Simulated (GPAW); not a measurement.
Two runs on CsSnBr3 (Pm-3m).

The structure is cubic, space group Pm-3m (No. 221). Conventional cell: a = 5.839 Å, b = 5.839 Å, c = 5.839 Å, α = 90.00°, β = 90.00°, γ = 90.00°. Nearest to Cs lie 12 Br at 4.13 Å. Nearest to Sn lie 6 Br at 2.92 Å. Br has 2 Sn at 2.92 Å and 4 Cs at 4.13 Å nearest. Farther neighbours and most contacts between anions are not listed.

```
Cs Sn Br
1.0
     5.83901    0.00000    0.00000
     0.00000    5.83901    0.00000
     0.00000    0.00000    5.83901
Cs Sn Br
1 1 3
Direct
  0.00000 0.00000 0.00000
  0.50000 0.50000 0.50000
  0.50000 0.00000 0.50000
  0.50000 0.50000 0.00000
  0.00000 0.50000 0.50000
```

The cell and positions are those that the Materials Project relaxed with its own functionals (PBE, PBE+U or r2SCAN), kept fixed. Spin-orbit coupling is left out unless a run names it.

The first (GPAW, one-shot HSE06 on PBE, PAW, 4×4×4 mesh, static) moved the gap on the mesh from 0.48 eV to 0.91 eV.

**Question.** What gap does the second give (GPAW, G0W0 on PBE, PAW, 4×4×4 mesh, 425 bands, screening to 96 eV, Godby-Needs plasmon pole)?

0.89 eV, that is −0.02 eV from the first. The hybrid holds a fixed share of exchange, while G0W0 computes the screening of this system.

These stock PAW sets were not made for GW; the filled d or f shell of Br lies in the frozen core, which bears on start and correction.

In the G0W0 run levels were corrected at 2 k points alone, so a gap called «on the mesh» is the least over those, and an edge elsewhere would be missed.

Measured cost of this study's runs, whether or not they are used above (GPAW, CsSnBr3, 5 atoms, k-mesh 4×4×4, cutoff 450 eV), all on 4 MPI ranks of Arm Neoverse V1, shared host:

| run | level | bands | screening cutoff | frequencies | wall time |
| --- | --- | --- | --- | --- | --- |
| SCF | PBE | – | – | – | 15 s |
| states at fixed density | PBE | 924 | – | – | 4.2 min |
| G0W0 | PBE | 425 | 96 eV | plasmon pole | 10 min |
| hybrid levels | HSE06 on PBE | – | – | – | 6.6 s |

Each time is that of one step. Some steps read the files of earlier runs, which need not all be listed here.

[Paths, hosts, dates, memory and timing lines, banners, echoed tables and standing remarks are left out of the program output.]

[Logs are printed without paths, hosts, clocks, repeated set-up lines and the standing remarks that a program may print on its own settings, such as how far it seeks lower states.]

[Runs of the session that timed out or met a known fault of the program may be left out.]

[Hosts, paths, dates, database ids (printed as entryN), source tags and the programs' standing remarks are cut or masked in the printed files.]
